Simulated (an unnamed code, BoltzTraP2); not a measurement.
# Band extrema and thermoelectric coefficients of RaF2, part 3 of 3

Aim: where do the bands of RaF2 have their extrema, how heavy are electrons and holes, and what Seebeck coefficient follows?

unnamed code; DFT PBE, scalar-relativistic, plane waves, norm-conserving pseudopotentials.

So far, gap (eV): step 7 (curvature at the band edges) 6.06.

The database entry behind the starting cell is an old determination (1936), so it need not match the best structure at ambient conditions.

## 9. The same bands in BoltzTraP2

A public code on the same bands checks the own sums.

This step: DFT PBE, scalar-relativistic, plane waves, norm-conserving pseudopotentials; rigid bands, constant relaxation time (BoltzTraP2 26.3.1).

Started as:

```bash
$ btp2 -vv -n 4 interpolate -m 10 -e -0.18 -E 0.18 boltztrap.boltztrap
$ btp2 -vv -n 4 integrate interpolation.bt2 200:401:100
```

Numbers of over 12 decimals in the logs are rounded to 6 here.

The program printed:

```text
[... loader messages cut ...]
INFO    │ successfully loaded a VASP calculation
INFO    │ Fermi energy: 0.300119
INFO    │ Number of independent second-order linear response tensors: 1
INFO    │ Nvalence (before BANDANA) = 34.0
INFO    │ BANDANA output
INFO    │ 11 0.132065 0.153155 True
INFO    │ 12 0.135616 0.174043 True
INFO    │ 13 0.135616 0.176444 True
INFO    │ 14 0.154968 0.182620 True
INFO    │ 15 0.177925 0.186673 True
INFO    │ 16 0.177925 0.188831 True
INFO    │ 17 0.411405 0.519213 True
INFO    │ Nvalence (after BANDANA chops off low and high lying bands) = 12.0
INFO    │ there are 72 irreducible k points in the input
INFO    │ 720 irreducible k points have been requested
INFO    │ 48 unique rotations
INFO    │ 34560 total k points in the sphere
INFO    │ 885 irreducible k points have been generated
INFO    │ the interpolation took 0.0831 s
INFO    │ about to save the results to <dir>
INFO    │ saving the results took 0.0464 s
INFO    │ successfully loaded a BT2 calculation
INFO    │ Fermi energy: 0.300119
INFO    │ sucessfully loaded interpolation.bt2
INFO    │ rebuilding the bands took 0.281 s
INFO    │ computing the DOS took 0.255 s
INFO    │ smoothing the DOS took 0.000565 s
INFO    │ Temperatures: [200. 300. 400.]
INFO    │ Fermi level from DFT: 0.300119
INFO    │ Refined Fermi level: 0.300163
INFO    │ Intrinsic chemical potential for each T: [0.30016309 0.30016309 0.30016309]
INFO    │ Chemical potentials: [0.14396769 0.1442842  0.1446007  ... 0.50636633 0.50668283 0.50699934]
INFO    │ computing the FD moments took 0.356 s
INFO    │ trace output file: interpolation.trace
INFO    │ conductivity/seebeck output file: interpolation.condtens
INFO    │ Hall coefficient output file: interpolation.halltens
INFO    │ JSON output file: interpolation.btj
```

It took 4 s on 4 threads of Arm Neoverse V2, shared host; peak memory 0.77 GiB.

Resolved: 1.6 or more steps of the interpolation mesh to the thermal or Fermi wavevector, and some 400 points in the thermal shell; interpolated between the rows of .condtens and .halltens to the stated doping; x, y and z agree. Transport, by row:

```
T (K)  doping (cm^-3, + holes)  mu - E_VBM (eV)  S x (uV/K)  sigma/tau x (1/(Ω m s))  kappa_e/tau x (W/(m K s))  R_H xyz, B along z (cm³/C)  resolved by the mesh
  200                 -1.00e21            6.839       -22.2                  5.51e19                    2.40e14                    -0.00603                    no
  200                 -3.00e20            6.427        -6.2                  1.70e19                    9.70e13                     -0.0223                    no
  200                 -1.00e20            6.237       -33.7                  6.02e18                    3.25e13                     -0.0666                    no
  200                 -3.00e19            6.138       -85.1                  2.04e18                    8.71e12                      -0.201                    no
  200                 -1.00e19            6.091      -149.6                  6.70e17                    2.79e12                      -0.619                    no
  200                 -1.00e18            6.037      -329.9                  6.79e16                    2.58e11                       -6.16                    no
  200                  1.00e18           0.1262       845.6                  6.82e15                    2.06e10                        5.39                   yes
  200                  1.00e19           0.0865       647.3                  6.82e16                    2.07e11                       0.539                   yes
  200                  3.00e19           0.0675       552.7                  2.04e17                    6.21e11                        0.18                   yes
  200                  1.00e20           0.0465       449.2                  6.81e17                    2.07e12                      0.0539                   yes
  200                  3.00e20           0.0268       355.3                  2.04e18                    6.20e12                      0.0179                   yes
  200                  1.00e21           0.0036       253.9                  6.75e18                    2.06e13                     0.00534                   yes
  300                 -1.00e21            6.837         -21                  5.32e19                    3.81e14                    -0.00624                   yes
  300                 -3.00e20            6.426       -26.6                  1.80e19                    1.38e14                     -0.0212                    no
  300                 -1.00e20            6.236       -56.6                  6.26e18                    4.56e13                     -0.0638                    no
  300                 -3.00e19            6.133      -118.7                  2.01e18                    1.23e13                      -0.204                    no
  300                 -1.00e19            6.081      -195.3                  6.70e17                    3.94e12                      -0.616                    no
  300                 -1.00e18             6.01      -383.3                  6.73e16                    3.80e11                       -6.16                    no
  300                  1.00e18           0.2067       884.6                  6.11e15                    2.24e10                        5.31                   yes
  300                  1.00e19           0.1471       686.2                  6.11e16                    2.24e11                       0.531                   yes
  300                  3.00e19           0.1187       591.6                  1.83e17                    6.72e11                       0.177                   yes
  300                  1.00e20           0.0873       487.9                  6.10e17                    2.24e12                       0.053                   yes
  300                  3.00e20           0.0584       393.5                  1.82e18                    6.70e12                      0.0176                   yes
  300                  1.00e21           0.0253       290.5                  6.01e18                    2.22e13                     0.00527                   yes
  400                 -1.00e21            6.835       -20.7                  5.29e19                    5.14e14                    -0.00627                   yes
  400                 -3.00e20            6.425         -38                  1.82e19                    1.76e14                     -0.0208                   yes
  400                 -1.00e20            6.234       -75.4                  6.33e18                    5.79e13                      -0.063                    no
  400                 -3.00e19            6.126      -145.8                  1.99e18                    1.58e13                      -0.205                    no
  400                 -1.00e19            6.067      -228.5                  6.67e17                    5.05e12                      -0.615                    no
  400                 -1.00e18            5.978      -420.4                  6.69e16                    4.93e11                       -6.16                    no
  400                  1.00e18           0.2915       907.6                  5.39e15                    2.12e10                         5.2                   yes
  400                  1.00e19           0.2122       709.3                  5.39e16                    2.14e11                        0.52                   yes
  400                  3.00e19           0.1742       614.7                  1.62e17                    6.44e11                       0.173                   yes
  400                  1.00e20           0.1326       510.9                  5.38e17                    2.15e12                      0.0519                   yes
  400                  3.00e20           0.0942       416.3                  1.61e18                    6.43e12                      0.0173                   yes
  400                  1.00e21           0.0511       312.8                  5.29e18                    2.13e13                     0.00515                   yes
```

Where its mesh resolves the carriers it lies within 8 µV/K of the own sums, in the mean over directions.

## 10. What came out

- gap: 6.056 eV, indirect
- valence-band maximum: Γ–K at 0.65
- conduction-band minimum: Γ
- electron masses (mₑ): 0.417, 0.417, 0.417
- hole masses (mₑ): 2.49, 3.08, 7.71
- hole valleys: 12
- Seebeck coefficient at 300 K, n-type 1e19 cm⁻³ (x, y, z): -193, -193, -193 µV/K
- Seebeck coefficient at 300 K, p-type 1e19 cm⁻³ (x, y, z): 687, 687, 687 µV/K

**Reading.** RaF2 has an indirect gap of 6.06 eV at this level, from Γ–K at 0.65 to Γ, with conductivity masses of 0.42 mₑ (from the curvature) for electrons and 3.5 mₑ for holes. The conduction valley is nearly isotropic. At 1e20 cm⁻³ and 300 K the power factor over τ is larger for holes, by a factor of 6.7; equal relaxation times are assumed, which favours heavy bands. BoltzTraP2 and the finer own interpolation differ by 1 µV/K in the median over 21 shared points, 7 at most. Between 1e17 and 1e18 cm⁻³ the Seebeck coefficient of holes falls by 198 µV/K, the (k/e) ln 10 = 198 µV/K a decade of a non-degenerate gas. At 300 K and 1e18 cm⁻³ the holes give a Lorenz number of 1.22e-8 V²/K², against 1.86e-8 for one parabolic band: bands that are flat along one direction or narrow against kT pull it down (1.49e-8 in two dimensions). Holes this heavy tend to trap themselves as small polarons, for which band transport fails. Holes in wide-gap halides tend to trap themselves and hop, and such crystals are hard to dope, so the p-type rows are formal. Semilocal functionals usually give gaps that are too small, and light masses that are too light along with them. Spin–orbit coupling is left out, which can shift and split bands of the heavier elements. The cell is held at the given size, where this functional leaves a pressure of 1.8 GPa; gaps, masses and elastic constants belong to that cell.

[Launcher and loader lines and one remark on files are left out of these logs.]

[Logs are printed without paths, hosts, clocks, repeated set-up lines and the standing remarks that a program may print on its own settings, such as how far it seeks lower states.]

[Hosts, paths, dates, database ids (printed as entryN), source tags and the programs' standing remarks are cut or masked in the printed files.]
